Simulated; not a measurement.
# Charge state +1 of V_H (site 2) in BeH2 (Ibam), part 2 of 2

Aim: the structure, spin and electronic states of V_H (site 2) in BeH2 (Ibam) with charge +1. The model is a cell of 72 host atoms with 1 H taken out.

Plane-wave PAW DFT, PBEsol; relaxation and single points of a defect supercell at fixed charge in a uniform background.

So far: The starting structure; Geometry, PBEsol.

## (3) Levels and charges at this geometry

Level of this step: plane-wave PAW DFT, PBEsol; single point of a charged defect supercell on the structure relaxed with PBEsol.

The relaxed structure is kept and the sampling changed to a 2×2×2 shifted mesh. This run also reports how far each state near the gap is spread.

The sampling is now a 2×2×2 shifted mesh.

Contents of qp1.point/input.yaml:

```yaml
crystal:
  checkpoint: "../qp1.relax.run"
  host: checkpoint
total_charge: 1
basis:
  ecutwfc: 420
  xc_grid: 2
hamiltonian:
  xc: pbesol
kpoints:
  mp_grid: { grid: [2, 2, 2], shift: [0.5, 0.5, 0.5] }
scf:
  occupations: { method: fermi_dirac, width: 0.01 }
  max_iter: 100
output:
  forces: true
  eigenvalues: true
  charged_corrections:
    epsilon: [3.63, 3.74, 3.59]
    static_epsilon: [4.37, 5.16, 5.26]
    defect_position: [0.53931, 0.46069, 0.280419]
  eigenstates: { localisation: true }
  populations: true
  band_densities: [{ bands: [v1, v1] }, { bands: [c1, c1] }]
  write_density: true
  write_potential: true
  volumetric_format: npy
  elf: true
checkpoint:
  read: "../qp1.relax.run"
  write: "../qp1.point.run"
  compress: false
  write_wavefunctions: false
  write_every: 100000
```

The run is started by

```console
> dft run input.yaml --threads 4 --pin off --max-ram 7536MiB --backend cpu --events-out ev --progress --plain --runs-dir out
```

Numbers of over 12 decimals in the logs are rounded to 6 here.

Output:

```text
[...]
crystal.checkpoint: the structure is that of <dir>, a `relax` run, at its step 17: its result, under pbesol at a charge of 1 e; 71 atoms read, 0 with a starting moment; crystal.structure_sha256 for this input is
[...]
Crystal: 71 atoms, lattice volume = 527.207 Å³
Basis set: ecut = 420 eV, 10305 PW (Γ), exchange–correlation on 160×120×144 points (8 copies of the dense FFT grid, shifted against one another)
Bands: 118, of which v1, the nominal top of the filled ones, is band 47 counted from 1 (46 counted from 0)
Symmetry: 1 space group operations
[...]
k-points: 4 of 8 (time reversal used)
[...]
iter 1 solved again at ethr=2.36e-6 eV; its pass at ethr=3.10e-3 eV (dr2=2.22e-3 eV) is discarded
[...]
SCF iter   5: F=-2907.362255 eV  HF=-2907.362255 eV  |F-HF|=1.86e-8  |Δ(HF+E_count)|=   3.46e-7  Δρ=1.18e-6  dr2=1.24e-8  ethr=1.06e-10  ⟨swp⟩=11.0  Hψ=2681  notcnv=0
SCF 1 converged in 5 iterations: F = -2907.362255 eV  dr2 = 1.24e-8
[...]
SCF converged after 5 iterations
Free energy (F): -2907.362255 eV
[...]
Internal energy: -2907.362255 eV  (E = F + TS)
E sigma→0 (E₀):  -2907.362255 eV
Fermi energy:    1.298711 eV
[...]
--- Forces (eV/Å), atoms counted from 1 ---
  atom   1  Be    -0.00302188     0.00283787     0.01301574
  atom   2  Be    -0.01594803     0.00530966     0.01533133
  [... 11 atoms left out ...]
  atom  14  Be     0.02925133     0.01366832    -0.00877945
  [... 8 atoms left out ...]
  atom  23  Be     0.00211380    -0.04560387     0.01073286
  [... 9 atoms left out ...]
  atom  33  H     -0.00018080    -0.00079090     0.00872914
  [... 1 atom left out ...]
  atom  35  H     -0.01534513     0.00017189    -0.00833946
  [... 3 atoms left out ...]
  atom  39  H      0.02640275    -0.00428306    -0.00393812
  [... 3 atoms left out ...]
  atom  43  H      0.00559920     0.00578709     0.00853230
  [... 13 atoms left out ...]
  atom  57  H     -0.02120597     0.00275530    -0.00141220
  [... 1 atom left out ...]
  atom  59  H     -0.01827744     0.00808372     0.01032558
  [... 5 atoms left out ...]
  atom  65  H     -0.02177078     0.00443471     0.00824242
  [... 3 atoms left out ...]
  atom  69  H     -0.00336794     0.00653379    -0.00091832
  [... 2 atoms left out ...]
  max |Σ_I F_I| component: 2.24e-5 eV/Å
[...]
F Makov-Payne    = n/a  (the rows are of the electrons' constant alone; dft place-levels tells what screens the charge)
[...]
--- Band table (eV) ---
[...]
[... further k-points left out ...]
--- Löwdin populations: 71 sites ---
  site symbol       q [e]
     0     Be      0.5981
     1     Be      0.5811
  [... 11 atoms left out ...]
    13     Be      0.5898
  [... 8 atoms left out ...]
    22     Be      0.5637
  [... 9 atoms left out ...]
    32      H      1.5660
  [... 1 atom left out ...]
    34      H      1.6066
  [... 3 atoms left out ...]
    38      H      1.5745
  [... 3 atoms left out ...]
    42      H      1.5415
  [... 13 atoms left out ...]
    56      H      1.5694
  [... 1 atom left out ...]
    58      H      1.6082
  [... 5 atoms left out ...]
    64      H      1.5325
  [... 3 atoms left out ...]
    68      H      1.5390
  [... 2 atoms left out ...]
  spilling = 0.063773 (of n_electrons = 94.000000)
--- Band densities, each state counted as filled ---
  window                                       electrons  max residual (eV)  cut levels
  bands: [v1, v1]                               2.000000             2.9e-9           0
  bands: [c1, c1]                               2.000000             8.4e-5           0
```

Elapsed: 16 s, on 4 threads of Arm Neoverse V1, shared host; peak memory 1.5 GiB; 61 s of CPU time.

Under PBEsol at a 2×2×2 shifted mesh the largest force component on this structure is 0.09 eV/Å.

States next to the filling edge at the first k-point, on the run's own zero (eigenstates.tsv). The participation number counts the atoms that a state is spread over, of 71; bands count from 0.

```tsv
spin	band	energy (eV)	occupation	participation	largest share on	share
both	41	-1.698	2.00	44.0	H55	0.05
both	42	-1.595	2.00	41.8	H54	0.06
both	43	-1.562	2.00	43.0	H68	0.06
both	44	-1.500	2.00	45.4	H40	0.05
both	45	-1.376	2.00	38.3	H25	0.05
both	46	-1.219	2.00	49.1	H42	0.04
both	47	3.733	0.00	27.8	Be23	0.10
both	48	4.264	0.00	40.1	Be1	0.07
both	49	4.605	0.00	50.7	Be21	0.04
both	50	4.700	0.00	57.6	Be9	0.03
both	51	4.789	0.00	62.0	H33	0.03
```

Under PBEsol at the first k-point of a 2×2×2 shifted mesh, the highest filled state is spread over 49 of 71 atoms, and the lowest empty one, 4.95 eV above it, is spread over 28 of 71 atoms.

Löwdin populations of the atoms near the centre, and their excess over far atoms of the same element, which can also hold differences between inequivalent host sites (the log counts sites from 0):

```tsv
atom	distance from the centre (Å)	electrons	excess
H69	2.04	1.539	-0.036
Be23	2.22	0.564	-0.014
Be14	2.23	0.590	0.012
H43	2.28	1.541	-0.033
H65	2.38	1.532	-0.042
H35	2.53	1.607	0.032
H59	2.53	1.608	0.033
H57	2.55	1.569	-0.006
```

Smooth density of the highest filled band in the ac plane at fractional y = 0.461, through the centre, with atoms of Be and H within 0.45 Å of it.

Ten steps, logarithmic in the rise over the least value, from '0' (0.000 Å⁻³) to '9' (0.056 Å⁻³), each cell a mean:
```
013455320001222210000000000012332
311356652100123321110000000002344
642135775310123332221100111101356
875214676420023333333321133321357
998521356531013444345543235653247
899741134432013455435676435786435
678752012332002455434577544678643
466653101222101245543356654467664
445543100122100124442223444345555
444543100011100012222111233334444
234443100001100000111000112344432
112333210000000000000000001234543
321122210000000000001111000124555
532111111211000000001333200012456
654321012333110000001345421001245
565443213455421000000245542112234
555554422456642100000124553112455
654455542346764200000013454212467
875335553223554210000002344311467
887422343211233210000001345420257
787531122110011100000000245542135
577642000100000000000000124554213
356642000001100000000000012344311
134543100001121100001000000133321
```
Columns run along a (11.6 Å), rows up along c (9.6 Å). Atoms in or near the plane, at fractional coordinates: Be at (0.02, 0.66), Be at (0.61, 0.72), Be at (0.98, 0.36), H at (0.66, 0.75), H at (0.84, 0.75), H at (0.97, 0.21), H at (0.03, 0.79), H at (0.15, 0.25), H at (0.25, 0.84), H at (0.34, 0.29).

Smooth density of the lowest empty band in the ac plane at fractional y = 0.461, through the centre, with atoms of Be and H within 0.45 Å of it.

Ten steps, logarithmic in the rise over the least value, from '0' (0.01 × 1e-2 Å⁻³) to '9' (4.05 × 1e-2 Å⁻³), each cell a mean:
```
211222111122221001123445544310232
210112100112333210001123333210012
110001110001234431000001122211011
210000121100123444210000001111111
221000122211012344432100111111222
332000112221101244433321011111233
432100011222111234433333111111124
332110001111111234433222223210012
233211011122111223333211223431012
345432111233322222332211112343112
356654211344544322222210001233212
245676531245665543222221000112221
134677753135666654322222100001222
113578876324677776542233211001122
211368998633677877654223332101122
211247999974478888776421333211122
222125799997357888887652133321122
222223578998646889988765313321112
222221357888744789998877532332112
222221124567654578999887653243212
221111101345554357888887764234321
111111110012344335788887765334421
122111111000122323567777665323432
112221111111101122345666654312332
```
Columns run along a (11.6 Å), rows up along c (9.6 Å). Atoms in or near the plane, at fractional coordinates: Be at (0.02, 0.66), Be at (0.61, 0.72), Be at (0.98, 0.36), H at (0.66, 0.75), H at (0.84, 0.75), H at (0.97, 0.21), H at (0.03, 0.79), H at (0.15, 0.25), H at (0.25, 0.84), H at (0.34, 0.29).

ELF in the ac plane at fractional y = 0.461, through the centre, with atoms of Be and H within 0.45 Å of it. It is the smooth field of the valence electrons, not physical close to the nuclei.

Ten even steps from '0' (0.03 × 1e-1) to '9' (9.98 × 1e-1), each cell a mean:
```
002588741000366510000000000012221
101489996100146641000000000001233
741169999510023542233100134201478
996127999840022322258741268852489
999612699961035531159996259997359
999950136752027885128999637999735
489982001221005999514999954899961
015773000121001699951599982389982
000232000122000158873148983026884
100111000012100003553112553112454
112221000000100000011100111355432
112332100000000000000000000268863
211233210000000000002332000148996
421122111221000000003787410015898
423431113787300000002899961001356
113786313899962000001589995001222
202799842799997200000147897201565
842599994379999610000012465301599
996369998337999720000001233210389
999636999622689620000001355421148
899841478510024310000000257862124
367741012100000000000000136886322
112321000000000000000000013688521
111343200001343100000000000246531
```
Columns run along a (11.6 Å), rows up along c (9.6 Å). Atoms in or near the plane, at fractional coordinates: Be at (0.02, 0.66), Be at (0.61, 0.72), Be at (0.98, 0.36), H at (0.66, 0.75), H at (0.84, 0.75), H at (0.97, 0.21), H at (0.03, 0.79), H at (0.15, 0.25), H at (0.25, 0.84), H at (0.34, 0.29).

From the caveats of place-levels on the PBEsol run of this state at a 2×2×2 shifted mesh, each cut to its opening words:

- charge +1: it parts from the run at its places by a charge that spreads by about 2.4 Å along one vector (1.1 Å or more is wide), by its potential at epsilon [3.63, 3.74, [...]
- charge +1: its sublattices stand up to 0.0708 Å off the host's, which by the two runs' forces adds about -0.01 eV to its energy against the host's, and moves the band [...]

## (4) Summary of results

```yaml
charge: +1
total_moment: none, the run has no spin polarisation
energy_gained_in_the_first_finished_relaxation_of_this_state_as_set_up: 2.83 eV, from the randomly displaced start
largest_displacement_from_the_ideal_sites: 0.83 Å
atoms_nearest_to_the_centre: H 2.04, Be 2.22, Be 2.23, H 2.28, H 2.38, H 2.53, H 2.53, H 2.55, H 2.57, H 2.59 Å
highest_filled_state_at_the_first_k_point: spread over 49 of 71 atoms
lowest_empty_state_at_the_first_k_point: 4.95 eV above it, spread over 28 of 71 atoms
```

What this shows: At charge +1 the cell relaxes by 2.83 eV from its start (a figure that depends in part on that start) in its first finished relaxation; after the last one (PBEsol) atoms stand up to 0.83 Å from the ideal sites; at the first k-point the highest filled state is spread over 49 of 71 atoms and the lowest empty one lies 4.95 eV above it. place-levels (PBEsol) holds charge +1 at 0 μB, and puts (+1/0) at 3.09 eV above the valence top, with a gap of 4.83 eV. The energy fell by 2.832 eV from the randomly displaced start; against the sites as typed, Be14 ends farthest off, by 0.83 Å, once the mean shift is taken out. Against a neutral run at the same places, place-levels reads the difference in charge as wide (2.36 Å where it is widest against the cell, wide from 1.13 Å); the carrier so read can be that of either run. Limits: the images are only 8.0 Å apart; PBEsol makes the gap too small and tends to spread out bound carriers.

[Logs are printed without paths, hosts, clocks, repeated set-up lines and the standing remarks that a program may print on its own settings, such as how far it seeks lower states.]

[Hosts, paths, dates, database ids (printed as entryN), source tags and the programs' standing remarks are cut or masked in the printed files.]

[A defect's name tells the site on which it was built; relaxed atoms can leave that site.]

[For some hosts the program warned that the k-mesh of the response run may be too coarse for force constants and the static dielectric constant; such warnings are not shown here.]
